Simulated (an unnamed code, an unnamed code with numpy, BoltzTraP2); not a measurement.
# Band extrema and thermoelectric coefficients of NaFeO2, part 4 of 5

Aim: where do the bands of NaFeO2 have their extrema, how heavy are electrons and holes, and what Seebeck coefficient follows?

unnamed code; DFT PBEsol+U, scalar-relativistic, plane waves, PAW.

So far, gap on the ground-state mesh (eV): step 2 (a first look on a coarse mesh) 1.80; step 3 (relaxation) 1.81; step 6 (curvature at the band edges) 1.81.

## Step 7: Transport from the interpolated bands

Boltzmann transport with one relaxation time: doping only moves the chemical potential, and τ drops out of the Seebeck and Hall coefficients.

This step: DFT PBEsol+U, scalar-relativistic, plane waves, PAW (unnamed code with numpy post-processing).

This step gave:

```
hole density-of-states mass at 300 K     : 3.78 m_e, all valleys
electron density-of-states mass at 300 K : 4.15 m_e, all valleys; rough where light
gap used                                 : 1.810 eV
```

Rigid bands, constant relaxation time; rows that the mesh does not resolve are left out; y agrees with x. Transport, by row, the first 40 of 48 rows:

```
T (K)  doping (cm^-3, + holes)  mu - E_VBM (eV)  S x (uV/K)  S z (uV/K)  sigma/tau x (1/(Ω m s))  sigma/tau z (1/(Ω m s))  kappa_e/tau x (W/(m K s))  kappa_e/tau z (W/(m K s))  S² sigma/tau x (W/(m K² s))  S² sigma/tau z (W/(m K² s))  R_H, B along z (cm³/C)  Lorenz number (1e-8 V²/K²)  conductivity mass (m_e)  minority/majority carriers  mean S with tau ~ 1/DOS (uV/K)
  300                 -1.00e21             1.88      -132.8       -50.1                  1.70e19                  1.39e18                    1.04e14                    5.44e12                      2.99e11                       3.48e9                -0.00289                        2.01                      2.4                    4.80e-33                           -83.7
  300                 -3.00e20            1.829      -214.2      -143.4                  5.26e18                  6.52e17                    3.20e13                    2.09e12                      2.41e11                      1.34e10                 -0.0105                        1.97                     2.27                    1.10e-31                            -147
  300                 -1.00e20            1.794      -299.7      -234.2                  1.78e18                  2.50e17                    1.07e13                    7.54e11                      1.60e11                      1.37e10                 -0.0325                        1.94                     2.22                    1.30e-30                          -227.8
  300                 -3.00e19             1.76      -399.8      -336.4                  5.36e17                  7.86e16                    3.22e12                    2.33e11                      8.56e10                       8.90e9                  -0.109                        1.93                     2.21                    1.60e-29                          -326.4
  300                 -1.00e19            1.731      -493.4      -430.6                  1.79e17                  2.66e16                    1.07e12                    7.81e10                      4.35e10                       4.93e9                  -0.329                        1.93                      2.2                    1.50e-28                          -419.5
  300                 -3.00e18              1.7      -596.8      -534.2                  5.37e16                  8.01e15                    3.22e11                    2.35e10                      1.91e10                       2.29e9                    -1.1                        1.93                      2.2                    1.70e-27                          -522.7
  300                 -1.00e18            1.671      -691.3      -628.8                  1.79e16                  2.68e15                    1.07e11                     7.84e9                       8.55e9                       1.06e9                   -3.29                        1.93                      2.2                    1.50e-26                          -617.3
  300                 -1.00e17            1.612      -889.7      -827.2                  1.79e15                  2.68e14                    1.07e10                     7.84e8                       1.42e9                       1.83e8                   -32.9                        1.93                      2.2                    1.50e-24                          -815.6
  300                  1.00e17           0.1944       882.8         814                  1.42e15                  1.57e14                     9.82e9                     5.29e8                       1.11e9                       1.04e8                     111                        2.24                     2.82                    1.50e-24                           811.8
  300                  1.00e18           0.1348       684.4       615.7                  1.42e16                  1.57e15                    9.82e10                     5.29e9                       6.65e9                       5.95e8                    11.1                        2.24                     2.82                    1.50e-26                           613.4
  300                  3.00e18           0.1063       589.9         521                  4.26e16                  4.70e15                    2.95e11                    1.59e10                      1.48e10                       1.28e9                    3.71                        2.25                     2.82                    1.70e-27                           518.9
  300                  1.00e19           0.0749       486.6       417.5                  1.42e17                  1.56e16                    9.84e11                    5.28e10                      3.36e10                       2.72e9                    1.11                        2.25                     2.82                    1.50e-28                           415.8
  300                  3.00e19           0.0456       393.1       323.4                  4.26e17                  4.60e16                    2.97e12                    1.58e11                      6.58e10                       4.81e9                   0.369                        2.26                     2.82                    1.60e-29                           322.7
  300                  1.00e20           0.0115       293.6       221.7                  1.42e18                  1.45e17                    1.00e13                    5.21e11                      1.22e11                       7.11e9                   0.109                         2.3                     2.83                    1.30e-30                           224.6
  300                  3.00e20           -0.025       210.2       133.5                  4.25e18                  3.69e17                    3.13e13                    1.52e12                      1.88e11                       6.57e9                  0.0349                        2.41                     2.86                    1.10e-31                           144.2
  300                  1.00e21          -0.0805         141        58.8                  1.42e19                  7.64e17                    1.14e14                    4.39e12                      2.83e11                       2.64e9                 0.00868                        2.66                     2.89                    3.70e-33                            74.4
  600                 -1.00e21            1.847      -203.6      -104.1                  1.59e19                  8.63e17                    1.62e14                    4.52e12                      6.58e11                       9.35e9                -0.00245                        1.68                     2.59                    2.00e-16                          -152.7
  600                 -3.00e20            1.771      -300.7      -205.5                  4.87e18                  3.42e17                    4.92e13                    1.49e12                      4.41e11                      1.45e10                -0.00878                        1.65                     2.51                    2.90e-15                          -241.1
  600                 -1.00e20             1.71      -393.1      -299.5                  1.64e18                  1.24e17                    1.65e13                    5.13e11                      2.53e11                      1.11e10                 -0.0269                        1.64                     2.49                    2.80e-14                          -330.6
  600                 -3.00e19            1.646        -496        -403                  4.92e17                  3.84e16                    4.95e12                    1.56e11                      1.21e11                       6.24e9                 -0.0903                        1.64                     2.48                    3.20e-13                          -432.4
  600                 -1.00e19            1.589      -590.4      -497.6                  1.64e17                  1.29e16                    1.65e12                    5.20e10                      5.72e10                       3.20e9                  -0.271                        1.64                     2.48                    2.90e-12                          -526.5
  600                 -3.00e18            1.527      -694.1      -601.4                  4.92e16                  3.89e15                    4.96e11                    1.56e10                      2.37e10                       1.41e9                  -0.905                        1.64                     2.48                    3.30e-11                          -630.1
  600                 -1.00e18             1.47      -788.7        -696                  1.64e16                  1.30e15                    1.65e11                     5.21e9                      1.02e10                       6.28e8                   -2.72                        1.64                     2.48                    2.90e-10                          -724.7
  600                 -1.00e17            1.351      -987.1      -894.4                  1.64e15                  1.30e14                    1.65e10                     5.21e8                       1.60e9                       1.04e8                   -27.2                        1.64                     2.48                     2.90e-8                          -923.1
  600                  1.00e17            0.454        1008       904.8                  1.46e15                  7.80e13                    1.75e10                     5.71e8                       1.48e9                     63800000                    68.3                        1.98                     2.82                     2.90e-8                           929.7
  600                  1.00e18           0.3349       809.5       706.4                  1.46e16                  7.79e14                    1.75e11                     5.71e9                       9.56e9                       3.89e8                    6.83                        1.98                     2.82                    2.90e-10                           731.3
  600                  3.00e18            0.278       714.9       611.8                  4.38e16                  2.34e15                    5.26e11                    1.71e10                      2.24e10                       8.74e8                    2.28                        1.98                     2.82                    3.30e-11                           636.7
  600                  1.00e19           0.2156       611.3       508.2                  1.46e17                  7.76e15                    1.75e12                    5.70e10                      5.45e10                       2.00e9                   0.681                        1.98                     2.82                    2.90e-12                           533.2
  600                  3.00e19           0.1584         517       413.9                  4.38e17                  2.31e16                    5.25e12                    1.71e11                      1.17e11                       3.96e9                   0.226                        1.98                     2.82                    3.20e-13                           439.2
  600                  1.00e20           0.0946       414.5       311.6                  1.46e18                  7.46e16                    1.74e13                    5.66e11                      2.51e11                       7.25e9                  0.0666                        1.97                     2.82                    2.80e-14                             338
  600                  3.00e20           0.0335       323.4         221                  4.39e18                  2.06e17                    5.15e13                    1.67e12                      4.59e11                      1.01e10                  0.0211                        1.94                     2.82                    2.90e-15                           250.2
  600                  1.00e21          -0.0424       229.4       131.7                  1.48e19                  5.35e17                    1.63e14                    5.26e12                      7.78e11                       9.28e9                 0.00525                        1.83                     2.81                    2.00e-16                           168.2
  900                 -1.00e21            1.797      -240.2      -143.8                  1.45e19                  5.72e17                    1.68e14                    4.02e12                      8.38e11                      1.18e10                -0.00206                        1.28                     2.85                    1.20e-10                          -198.2
  900                 -3.00e20            1.693      -341.8      -246.4                  4.45e18                  2.08e17                    5.16e13                    1.25e12                      5.20e11                      1.26e10                -0.00734                        1.27                     2.79                     1.50e-9                          -294.7
  900                 -1.00e20            1.604      -435.7      -340.8                  1.49e18                  7.34e16                    1.73e13                    4.23e11                      2.83e11                       8.52e9                 -0.0224                        1.27                     2.77                     1.40e-8                          -387.1
  900                 -3.00e19             1.51      -539.2      -444.4                  4.48e17                  2.25e16                    5.20e12                    1.27e11                      1.30e11                       4.44e9                 -0.0752                        1.27                     2.76                     1.60e-7                            -490
  900                 -1.00e19            1.424      -633.8      -539.1                  1.50e17                  7.54e15                    1.74e12                    4.25e10                      6.01e10                       2.19e9                  -0.226                        1.27                     2.76                     1.40e-6                          -584.4
  900                 -3.00e18            1.331      -737.5      -642.8                  4.49e16                  2.26e15                    5.24e11                    1.29e10                      2.44e10                       9.36e8                  -0.754                        1.28                     2.76                     1.60e-5                            -688
  900                 -1.00e18            1.246      -831.8      -737.3                  1.50e16                  7.56e14                    1.85e11                     4.60e9                      1.04e10                       4.11e8                   -2.26                        1.36                     2.76                     1.50e-4                          -782.4
  900                 -1.00e17            1.068      -996.4      -913.2                  1.54e15                  7.74e13                    1.28e11                     3.85e9                       1.53e9                     64500000                   -21.1                        9.15                     2.72                       0.014                          -947.9
```

Mean of the diagonal. The Seebeck coefficient by p-type doping:

| p-type doping (cm^-3) | 300 K (μV/K) | 600 K (μV/K) | 900 K (μV/K) |
| --- | --- | --- | --- |
| 1.0e17 | 860 | 974 | 991 |
| 1.0e18 | 662 | 775 | 832 |
| 3.0e18 | 567 | 680 | 738 |
| 1.0e19 | 464 | 577 | 634 |
| 3.0e19 | 370 | 483 | 540 |
| 1.0e20 | 270 | 380 | 437 |
| 3.0e20 | 185 | 289 | 344 |
| 1.0e21 | 114 | 197 | 247 |

The density of states has structure finer than the step of the table below, so its rows give means over 0.2 eV, whole bins alone (the curve runs from -1.5 to 3.3 eV). Peaks (eV: height): -0.76: 3.41, -0.18: 3.61, 2.10: 3.26, 2.38: 3.34, 2.64: 10.4, 2.76: 7.39, 3.14: 5.33.

The density of states by energy, zero at the valence-band maximum; means over each step:

| energy (eV) | density of states (states/eV/cell) |
| --- | --- |
| -1.4 | 2.26 |
| -1.2 | 1.71 |
| -1.0 | 2.00 |
| -0.8 | 3.03 |
| -0.6 | 2.50 |
| -0.4 | 1.34 |
| -0.2 | 1.96 |
| 0.0 | 0.250 |
| 0.2 | 0 |
| 0.4 | 0 |
| 0.6 | 0 |
| 0.8 | 0 |
| 1.0 | 0 |
| 1.2 | 0 |
| 1.4 | 0 |
| 1.6 | 0 |
| 1.8 | 0.257 |
| 2.0 | 1.66 |
| 2.2 | 2.15 |
| 2.4 | 1.80 |
| 2.6 | 4.60 |
| 2.8 | 5.37 |
| 3.0 | 2.53 |
| 3.2 | 4.40 |

Settings: bands on 18×18×18 points, 3242 star functions (5 a point), sums on 120×120×120; no shift of the gap.

Measured cost of this study's runs, whether or not they are used above (PBEsol+U, spin-polarised, NaFeO2, 4 atoms), all on 2 threads of AMD EPYC 9R45 (Zen 5), shared host:

| program | run | k-mesh | cutoff | dense mesh | runs | wall time |
| --- | --- | --- | --- | --- | --- | --- |
| unnamed code | SCF | 9×9×9 | 420 eV | – | 1 | 11 s |
| unnamed code | cell relaxation | 12×12×12 | 420 eV | – | 2 | 12 to 28 s each |
| unnamed code | SCF, dense-mesh levels and bands, from a saved state | 12×12×12 | 420 eV | 18×18×18 | 1 | 11 s |
| unnamed code | SCF and states at listed k-points, from a saved state | 12×12×12 | 420 eV | – | 1 | 5.8 s |
| BoltzTraP2 | BoltzTraP2 interpolation and integration | – | – | 18×18×18 | 1 | 4.4 s |
| unnamed code | relaxation of atoms and states at listed k-points | 9×9×9 | 420 eV | – | 6 | 7.3 to 18 s each |
| unnamed code | relaxation of atoms | 9×9×9 | 420 eV | – | 2 | 7.7 to 10 s each |
| unnamed code | DFPT phonons | 12×12×12 | 420 eV | – | 1 | 4.7 min |

[end of part 4 of 5]

[Launcher and loader lines and one remark on files are left out of these logs.]

[Logs are printed without paths, hosts, clocks, repeated set-up lines and the standing remarks that a program may print on its own settings, such as how far it seeks lower states.]

[Hosts, paths, dates, database ids (printed as entryN), source tags and the programs' standing remarks are cut or masked in the printed files.]
